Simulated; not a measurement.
## Al_Mg (−1) in a 72-atom cell of MgF2 (P4_2/mnm)

Aim: the structure, spin and electronic states of Al_Mg in MgF2 (P4_2/mnm) with charge −1. The model is a cell of 72 host atoms with 1 Mg taken out and 1 Al put in.

Method: plane-wave PAW DFT, PBEsol; relaxation and single points of a defect supercell at fixed charge in a uniform background.

## 1. Set-up

The cell holds 72 atoms: 23 Mg, 48 F and 1 Al. Its edges and angles: a = 9.279 Å, b = 9.279 Å, c = 9.191 Å, α = 90.0°, β = 90.0°, γ = 90.0°. It derives from MgF2 (space group P4_2/mnm). Nearest the centre at fractional (0.500, 0.500, 0.667): Al68 at 0.00 Å, F15 at 1.99 Å, F71 at 1.99 Å, F28 at 2.00 Å, F54 at 2.00 Å, F34 at 2.00 Å, F48 at 2.00 Å, Mg62 at 3.06 Å. The cell carries charge −1.

Structure file:

```xyz
72
Lattice="9.2787 0.0000 0.0000 0.0000 9.2787 0.0000 0.0000 0.0000 9.1909" Properties=species:S:1:pos:R:3 pbc="T T T"
Mg    2.3197    2.3197    1.5318
Mg    0.0000    0.0000    0.0000
F     3.2315    3.2315    0.0000
F     3.7276    0.9118    1.5318
F     1.4079    1.4079    0.0000
F     0.9118    3.7276    1.5318
Mg    2.3197    2.3197    4.5955
Mg    0.0000    0.0000    3.0636
F     3.2315    3.2315    3.0636
F     3.7276    0.9118    4.5955
F     1.4079    1.4079    3.0636
F     0.9118    3.7276    4.5955
Mg    2.3197    2.3197    7.6591
Mg    0.0000    0.0000    6.1273
F     3.2315    3.2315    6.1273
F     3.7276    0.9118    7.6591
F     1.4079    1.4079    6.1273
F     0.9118    3.7276    7.6591
Mg    2.3197    6.9591    1.5318
Mg    0.0000    4.6394    0.0000
F     3.2315    7.8709    0.0000
F     3.7276    5.5512    1.5318
F     1.4079    6.0472    0.0000
F     0.9118    8.3669    1.5318
Mg    2.3197    6.9591    4.5955
Mg    0.0000    4.6394    3.0636
F     3.2315    7.8709    3.0636
F     3.7276    5.5512    4.5955
F     1.4079    6.0472    3.0636
F     0.9118    8.3669    4.5955
Mg    2.3197    6.9591    7.6591
Mg    0.0000    4.6394    6.1273
F     3.2315    7.8709    6.1273
F     3.7276    5.5512    7.6591
F     1.4079    6.0472    6.1273
F     0.9118    8.3669    7.6591
Mg    6.9591    2.3197    1.5318
Mg    4.6394    0.0000    0.0000
F     7.8709    3.2315    0.0000
F     8.3669    0.9118    1.5318
F     6.0472    1.4079    0.0000
F     5.5512    3.7276    1.5318
Mg    6.9591    2.3197    4.5955
Mg    4.6394    0.0000    3.0636
F     7.8709    3.2315    3.0636
F     8.3669    0.9118    4.5955
F     6.0472    1.4079    3.0636
F     5.5512    3.7276    4.5955
Mg    6.9591    2.3197    7.6591
Mg    4.6394    0.0000    6.1273
F     7.8709    3.2315    6.1273
F     8.3669    0.9118    7.6591
F     6.0472    1.4079    6.1273
F     5.5512    3.7276    7.6591
Mg    6.9591    6.9591    1.5318
Mg    4.6394    4.6394    0.0000
F     7.8709    7.8709    0.0000
F     8.3669    5.5512    1.5318
F     6.0472    6.0472    0.0000
F     5.5512    8.3669    1.5318
Mg    6.9591    6.9591    4.5955
Mg    4.6394    4.6394    3.0636
F     7.8709    7.8709    3.0636
F     8.3669    5.5512    4.5955
F     6.0472    6.0472    3.0636
F     5.5512    8.3669    4.5955
Mg    6.9591    6.9591    7.6591
Al    4.6394    4.6394    6.1273
F     7.8709    7.8709    6.1273
F     8.3669    5.5512    7.6591
F     6.0472    6.0472    6.1273
F     5.5512    8.3669    7.6591
```

Screening for the image-charge correction: ε∞ = (2.03, 2.03, 2.06), ε0 = (5.73, 5.73, 4.84), from a response run on this crystal (DFPT, PBEsol) at that run's own cell.

The cell's shortest repeat is 9.2 Å.

## 2. Relaxing the atoms, PBEsol

Each atom starts 0.05 Å or so off its site in a random direction: a symmetric start keeps its symmetry, and would miss off-centre moves and Jahn–Teller distortions. Forces are taken at one point at (¼, ¼, ¼). The cell holds 1 electron more than the neutral one, with a uniform background that keeps it neutral on the whole.

qm1.relax/input.yaml

```yaml
crystal:
  lattice:
    - [4.63936861, 0.0, 0.0]
    - [0.0, 4.63936861, 0.0]
    - [0.0, 0.0, 3.06364118]
  atoms:
    - { symbol: Mg, position: [0.5, 0.5, 0.5] }
    - { symbol: Mg, position: [0.0, 0.0, 0.0] }
    - { symbol: F, position: [0.69653738, 0.69653738, 0.0] }
    - { symbol: F, position: [0.80346262, 0.19653738, 0.5] }
    - { symbol: F, position: [0.30346262, 0.30346262, 0.0] }
    - { symbol: F, position: [0.19653738, 0.80346262, 0.5] }
  supercell: [2, 2, 3]
  defects: [{ substitution: { at: 67, symbol: Al } }]
total_charge: -1
basis:
  ecutwfc: 420
  xc_grid: 2
hamiltonian:
  xc: pbesol
  pseudopotentials: { kind: paw, paw: { folder: soft_1 }, xc_functional: pbe }
kpoints:
  mp_grid: { grid: [1, 1, 1], shift: [0.25, 0.25, 0.25] }
scf:
  occupations: { method: fixed }
  max_iter: 80
output:
  forces: true
  charged_corrections: { epsilon: [2.03, 2.03, 2.06], static_epsilon: [5.73, 5.73, 4.84] }
relax:
  f_tol: 0.02
  max_steps: 80
  random_displacement: { amplitude: 0.05, seed: 3519 }
checkpoint:
  write: "../qm1.relax.run"
  compress: false
  write_wavefunctions: true
  write_every: 100000
```

Started as:

```bash
dft run input.yaml --threads 4 --pin off --max-ram 7536MiB --backend cpu --events-out ev --progress --plain --runs-dir out
```

Numbers of over 12 decimals in the logs are rounded to 6 here.

The program printed:

```text
[... repeated set-up lines and file paths are left out, and long positions are rounded to six places ...]
Engine: dft, aarch64-unknown-linux-gnu
Pseudopotentials: kind: paw
Pseudopotential: Mg, paw, valence charge 10, recommended cutoff 420 eV (normal), soft_1/Mg.paw
Pseudopotential: F, paw, valence charge 7, recommended cutoff 420 eV (normal), soft_1/F.paw
Pseudopotential: Al, paw, valence charge 3, recommended cutoff 420 eV (normal), soft_1/Al.paw
Functional definition: PBEsol
  exchange = pbesol_x
  correlation = pbesol_c
Crystal: 72 atoms, lattice volume = 791.292 Å³
Basis set: ecut = 420 eV, 15483 PW (Γ), exchange–correlation on 128×128×128 points (8 copies of the dense FFT grid, shifted against one another)
Bands: 357, of which v1, the nominal top of the filled ones, is band 285 counted from 1 (284 counted from 0)
Symmetry: 1 space group operations
k-points: 1
Non-local potential: Mg, projectors of the file, l = 0: 3, l = 1: 2, l = 2: 1
Non-local potential: F, projectors of the file, l = 0: 2, l = 1: 2, l = 2: 1
Non-local potential: Al, projectors of the file, l = 0: 2, l = 1: 2, l = 2: 1
PAW form: soft (Blöchl's): semilocal exchange-correlation on the pseudo side does not see the compensation charge
PAW frozen core: Mg, regenerated for the run's functional, and the local potential with it (the file was generated under x = pbe(κ = 0.804, μ = 0.219515), c = pbe(β = 0.066725))
PAW frozen core: F, regenerated for the run's functional, and the local potential with it (the file was generated under x = pbe(κ = 0.804, μ = 0.219515), c = pbe(β = 0.066725))
PAW frozen core: Al, regenerated for the run's functional, and the local potential with it (the file was generated under x = pbe(κ = 0.804, μ = 0.219515), c = pbe(β = 0.066725))
PAW one-centre angular grid: Mg, 110 points (default); XC on 64 Gauss nodes
PAW one-centre angular grid: F, 110 points (default); XC on 64 Gauss nodes
PAW one-centre angular grid: Al, 110 points (default); XC on 64 Gauss nodes
Initial density: superposition of atomic densities (chi_scale 0.1, normalization cell, long waves kept (reshape's long-wave potential 0.38 eV rms))
Initial wavefunctions: pseudopotential atomic-orbital guess
Functional: x = pbesol(κ = 0.804, μ = 0.123457), c = pbesol(β = 0.046)
SCF iter   1: F=—  HF=-83056.557621 eV  |F-HF|=—  |Δ(HF+E_count)|=         —  Δρ=1.15e-1  dr2=7.74e1  ethr=3.10e-3  ⟨swp⟩=5.0  Hψ=1060  notcnv=0  defer=69
preconditioner: auto → Resta (q_TF=auto, 2.583 Å⁻¹)  ε∞=3.7  [insulator: Δε(μ)=1.293 eV  Ē_g=13.791 eV  n_scr=250 (ndim 8)  ℏωp=22.5 eV  f_vac=0.002  ε∞_Penn≈3.7]
SCF iter   2: F=—  HF=-83033.649402 eV  |F-HF|=—  |Δ(HF+E_count)|=    2.29e1  Δρ=4.70e-2  dr2=1.67e1  ethr=3.10e-3  ⟨swp⟩=3.0  Hψ=651  notcnv=0  defer=69
SCF iter   3: F=—  HF=-83030.256430 eV  |F-HF|=—  |Δ(HF+E_count)|=    3.39e0  Δρ=1.84e-2  dr2=3.01e0  ethr=2.93e-3  ⟨swp⟩=3.0  Hψ=646  notcnv=0  defer=68
SCF iter   4: F=—  HF=-83029.497129 eV  |F-HF|=—  |Δ(HF+E_count)|=   7.59e-1  Δρ=4.81e-3  dr2=2.69e-1  ethr=5.29e-4  ⟨swp⟩=2.0  Hψ=438  notcnv=0  defer=69
SCF iter   5: F=—  HF=-83029.460362 eV  |F-HF|=—  |Δ(HF+E_count)|=   3.68e-2  Δρ=1.64e-3  dr2=1.61e-2  ethr=4.72e-5  ⟨swp⟩=2.0  Hψ=529  notcnv=0  defer=70
SCF iter   6: F=—  HF=-83029.468497 eV  |F-HF|=—  |Δ(HF+E_count)|=   8.14e-3  Δρ=1.03e-3  dr2=5.55e-3  ethr=2.83e-6  ⟨swp⟩=2.0  Hψ=484  notcnv=0  defer=70
SCF iter   7: F=—  HF=-83029.470222 eV  |F-HF|=—  |Δ(HF+E_count)|=   1.72e-3  Δρ=2.93e-4  dr2=7.04e-4  ethr=9.74e-7  ⟨swp⟩=2.0  Hψ=484  notcnv=0  defer=70
SCF iter   8: F=—  HF=-83029.470272 eV  |F-HF|=—  |Δ(HF+E_count)|=   5.04e-5  Δρ=9.59e-5  dr2=6.87e-5  ethr=1.24e-7  ⟨swp⟩=2.0  Hψ=482  notcnv=0  defer=70
SCF iter   9: F=-83029.470334 eV  HF=-83029.470335 eV  |F-HF|=1.37e-6  |Δ(HF+E_count)|=   6.29e-5  Δρ=4.20e-5  dr2=9.03e-6  ethr=1.75e-9  ⟨swp⟩=4.0  Hψ=1124  notcnv=0
SCF 1 converged in 9 iterations: F = -83029.470334 eV  dr2 = 9.03e-6
  greatest PAW one-centre occupation: 1.000 electrons in one spin orbital (limit 2), on the Mg atom at site 42 (counted from 0), in its partial waves of l = 0
relax step   1: F+E_penalty+E_count = -83029.47033392 eV  Δ(F+E_penalty+E_count) = +0.000e0 eV  max|allowed force component| = 8.727e-1 eV/Å  Δτ_max = 0.0000 Å  (9 SCF iters, dr2 threshold 1.00e-5 eV, accepted)
[... the SCF cycles and remarks between the steps are left out from here to the last step ...]
relax step   2: F+E_penalty+E_count = -83029.78982479 eV  Δ(F+E_penalty+E_count) = -3.195e-1 eV  max|allowed force component| = 6.728e-1 eV/Å  Δτ_max = 0.0458 Å  (5 SCF iters, dr2 threshold 4.76e-5 eV, accepted)
relax step   3: F+E_penalty+E_count = -83030.13972125 eV  Δ(F+E_penalty+E_count) = -3.499e-1 eV  max|allowed force component| = 7.724e-2 eV/Å  Δτ_max = 0.0518 Å  (6 SCF iters, dr2 threshold 2.83e-5 eV, accepted)
relax step   4: F+E_penalty+E_count = -83030.15169263 eV  Δ(F+E_penalty+E_count) = -1.197e-2 eV  max|allowed force component| = 1.301e-1 eV/Å  Δτ_max = 0.0182 Å  (7 SCF iters, accepted)
relax step   5: F+E_penalty+E_count = -83030.15957098 eV  Δ(F+E_penalty+E_count) = -7.878e-3 eV  max|allowed force component| = 1.543e-1 eV/Å  Δτ_max = 0.0081 Å  (5 SCF iters, dr2 threshold 1.06e-6 eV, accepted)
relax step   6: F+E_penalty+E_count = -83030.16991000 eV  Δ(F+E_penalty+E_count) = -1.034e-2 eV  max|allowed force component| = 1.777e-1 eV/Å  Δτ_max = 0.0100 Å  (4 SCF iters, dr2 threshold 2.38e-5 eV, accepted)
relax step   7: F+E_penalty+E_count = -83030.27320909 eV  Δ(F+E_penalty+E_count) = -1.033e-1 eV  max|allowed force component| = 1.526e-1 eV/Å  Δτ_max = 0.0852 Å  (6 SCF iters, dr2 threshold 3.16e-5 eV, accepted)
relax step   8: F+E_penalty+E_count = -83029.46147309 eV  Δ(F+E_penalty+E_count) = +8.117e-1 eV  max|allowed force component| = 2.006e0 eV/Å  Δτ_max = 0.1842 Å  (6 SCF iters, dr2 threshold 1.72e-5 eV, rejected (line search))
relax step   9: F+E_penalty+E_count = -83030.29336248 eV  Δ(F+E_penalty+E_count) = -2.015e-2 eV  max|allowed force component| = 3.480e-2 eV/Å  Δτ_max = 0.0347 Å  (8 SCF iters, accepted)
SCF iter   1: F=—  HF=-83030.292474 eV  |F-HF|=—  |Δ(HF+E_count)|=         —  Δρ=4.61e-4  dr2=7.99e-4  ethr=4.20e-7  ⟨swp⟩=5.0  Hψ=749  notcnv=0  defer=70
SCF iter   2: F=—  HF=-83030.292337 eV  |F-HF|=—  |Δ(HF+E_count)|=   1.37e-4  Δρ=2.43e-4  dr2=2.30e-4  ethr=1.40e-7  ⟨swp⟩=2.0  Hψ=642  notcnv=0  defer=67
SCF iter   3: F=—  HF=-83030.292284 eV  |F-HF|=—  |Δ(HF+E_count)|=   5.33e-5  Δρ=2.19e-5  dr2=1.96e-6  ethr=4.03e-8  ⟨swp⟩=2.0  Hψ=576  notcnv=0  defer=66
SCF iter   4: F=—  HF=-83030.294031 eV  |F-HF|=—  |Δ(HF+E_count)|=   1.75e-3  Δρ=1.41e-5  dr2=7.72e-7  ethr=1.75e-11  ⟨swp⟩=5.0  Hψ=1381  notcnv=0
SCF iter   5: F=-83030.294030 eV  HF=-83030.294030 eV  |F-HF|=8.76e-9  |Δ(HF+E_count)|=   1.19e-7  Δρ=2.39e-6  dr2=2.38e-8  ethr=1.75e-11  ⟨swp⟩=3.0  Hψ=1200  notcnv=0
SCF 10 converged in 5 iterations: F = -83030.294030 eV  dr2 = 2.38e-8
relax step  10: F+E_penalty+E_count = -83030.29403047 eV  Δ(F+E_penalty+E_count) = -6.680e-4 eV  max|allowed force component| = 8.221e-3 eV/Å  Δτ_max = 0.0045 Å  (5 SCF iters, accepted)
NSCF: frozen V_eff on 1 k-points
the band table was solved once a step of the walk had ended and its energy, with any forces and stress, was formed, with the checks that follow a solve (1485 applications of the Hamiltonian). They found nothing against the state; [...]
SCF converged after 5 iterations
Free energy (F): -83030.294030 eV
Harris-Foulkes:  -83030.294030 eV  (|F-HF|=8.76e-9)
Internal energy: -83030.294030 eV  (E = F + TS)
E sigma→0 (E₀):  -83030.294030 eV
Fermi energy:    9.459241 eV
--- Per-component energies (eV) ---
  E_band       = -9562.459656
  E_kinetic    = 11217.954622
  E_local      = -64944.127013  (includes V_loc(G=0)·N_el)
  E_nonlocal   = 8702.092216
  E_hartree    = 22753.584733
  E_xc         = -4328.482622
  E_vxc        = -5572.451420  (∫ρ·V_xc dr)
  E_paw        = -16641.079558  (= ΣΔE_a)
  E_vpaw       = -4473.130592  (= ΣTr[D̂ρ^β])
  E_aug_tail   = 0.031147  (compensation charges beyond the density's cutoff)
  E_ewald      = -39793.677776
  E_core_change = 3.410220  (= ΣΔE_core)
  E_smearing   = -0.000000  (= −TS)
  E_closure    = 0.000000  (closes the sum)
  E_deformation_potential = -12.840192  (in the stress; not in F)
  Σ components = -83030.294030   (vs F -83030.294030, Δ=0.00e0)
--- Forces (eV/Å), atoms counted from 1 ---
  atom   1  Mg    -0.00022004    -0.00025242    -0.00010594
  atom   2  Mg    -0.00006665     0.00005722    -0.00083036
  [... 12 atoms left out ...]
  atom  15  F     -0.00746019    -0.00762388     0.00022617
  [... 12 atoms left out ...]
  atom  28  F      0.00549032    -0.00528822     0.00119014
  [... 5 atoms left out ...]
  atom  34  F      0.00542676    -0.00540230    -0.00130004
  atom  35  F      0.00096417     0.00131621    -0.00007314
  [... 12 atoms left out ...]
  atom  48  F     -0.00554699     0.00549522     0.00108197
  [... 5 atoms left out ...]
  atom  54  F     -0.00549854     0.00546483    -0.00108167
  [... 1 atom left out ...]
  atom  56  Mg    -0.00004803    -0.00018457    -0.00486288
  [... 5 atoms left out ...]
  atom  62  Mg    -0.00010010    -0.00014347     0.00487346
  [... 5 atoms left out ...]
  atom  68  Al    -0.00017208    -0.00041256    -0.00006667
  [... 2 atoms left out ...]
  atom  71  F      0.00796380     0.00822076    -0.00013683
  [... 1 atom left out ...]
  max |Σ_I F_I| component: 1.83e-5 eV/Å
--- Charged-cell corrections in eV (Makov–Payne, q = -1.000 e, ε = [5.730, 5.730, 4.840]) ---
  F (periodic)     = -83030.294030  (uncorrected; the corrections below are reported, never added to it)
  E_corr1          = +0.406973  (monopole, q²α_M/2ε̄L, of the cell on which ε is isotropic)
  F Makov-Payne    = -83029.887058  (F + E_corr1; no measured alignment; for a localised charge, not one spread in a band: unchecked)
  no potential alignment in this run, which stands beside a crystal: run the host's input off dft write-host-input, and read the two finished runs by dft place-levels (neither reads a slab, a wire or a sheet, whose cell leaves a vacuum)
--- Band table (eV) ---
  k-point 0: bands = ["-68.4895", "-68.4882", "-68.2927", "-68.2926", [... 349 left out ...] "17.6846", "17.6916", "17.7295", "17.7463"]
--- Relaxed structure (10 steps of the walk, 9 accepted, 0 SCFs on fresh bases) ---
  F+E_penalty+E_count = -83030.29403047 eV   max|allowed force component| = 8.221e-3 eV/Å
  atoms:
    - { symbol: Mg, position: [0.250641, 0.249685, 0.166650] }
    - { symbol: Mg, position: [0.000327, -0.000634, 0.000640] }
    [... 12 atoms left out ...]
    - { symbol: F, position: [0.358546, 0.357598, 0.666557] }
    [... 12 atoms left out ...]
    - { symbol: F, position: [0.406412, 0.593369, 0.515802] }
    [... 5 atoms left out ...]
    - { symbol: F, position: [0.406340, 0.593296, 0.817325] }
    - { symbol: F, position: [0.150476, 0.652473, 0.666575] }
    [... 12 atoms left out ...]
    - { symbol: F, position: [0.594326, 0.405451, 0.515806] }
    [... 5 atoms left out ...]
    - { symbol: F, position: [0.594249, 0.405376, 0.817319] }
    [... 1 atom left out ...]
    - { symbol: Mg, position: [0.500300, 0.499343, 0.001449] }
    [... 5 atoms left out ...]
    - { symbol: Mg, position: [0.500368, 0.499410, 0.331676] }
    [... 5 atoms left out ...]
    - { symbol: Al, position: [0.500333, 0.499378, 0.666563] }
    [... 2 atoms left out ...]
    - { symbol: F, position: [0.642114, 0.641148, 0.666565] }
    [... 1 atom left out ...]
```

Wall time 99 s (4 threads of Arm Neoverse V2, shared host); peak memory 1.8 GiB.

The steps of the relaxation:

```
step  energy less that of the first step (eV)  largest force component (eV/Å)
   1                                   0.0000                          0.8727
   2                                  -0.3195                          0.6728
   3                                  -0.6694                          0.0772
   4                                  -0.6814                          0.1301
   5                                  -0.6892                          0.1543
   6                                  -0.6996                          0.1777
   7                                  -0.8029                          0.1526
   8                                   0.0089                          2.0061
   9                                  -0.8230                          0.0348
  10                                  -0.8237                          0.0082
```

Relaxation step 8 was tried and not accepted.

The atoms that moved most (Å, from the sites as typed, ahead of the random displacement, the mean shift of all atoms taken out):

```
atom      dx      dy      dz  length
 F48  -0.040   0.040   0.146   0.157
 F54  -0.040   0.040  -0.146   0.157
 F28   0.040  -0.040   0.146   0.157
 F34   0.040  -0.040  -0.146   0.157
 F71  -0.092  -0.092   0.000   0.131
 F15   0.092   0.092   0.000   0.131
 F17   0.022   0.022   0.001   0.032
 F69  -0.022  -0.022  -0.001   0.032
```

The largest force component ends at 0.0082 eV/Å, within the tolerance of 0.02 eV/Å. The energy fell by 0.82 eV, counted from the randomly displaced start.

Neighbours of Al68 at the end:

```
atom  distance (Å)
 F28         1.855
 F54         1.855
 F48         1.855
 F34         1.855
 F71         1.860
 F15         1.860
Mg56         3.078
Mg62         3.078
```

(Part 1 of 2 ends here.)

[Logs are printed without paths, hosts, clocks, repeated set-up lines and the standing remarks that a program may print on its own settings, such as how far it seeks lower states.]

[Hosts, paths, dates, database ids (printed as entryN), source tags and the programs' standing remarks are cut or masked in the printed files.]

[A defect's name tells the site on which it was built; relaxed atoms can leave that site.]

[For some hosts the program warned that the k-mesh of the response run may be too coarse for force constants and the static dielectric constant; such warnings are not shown here.]
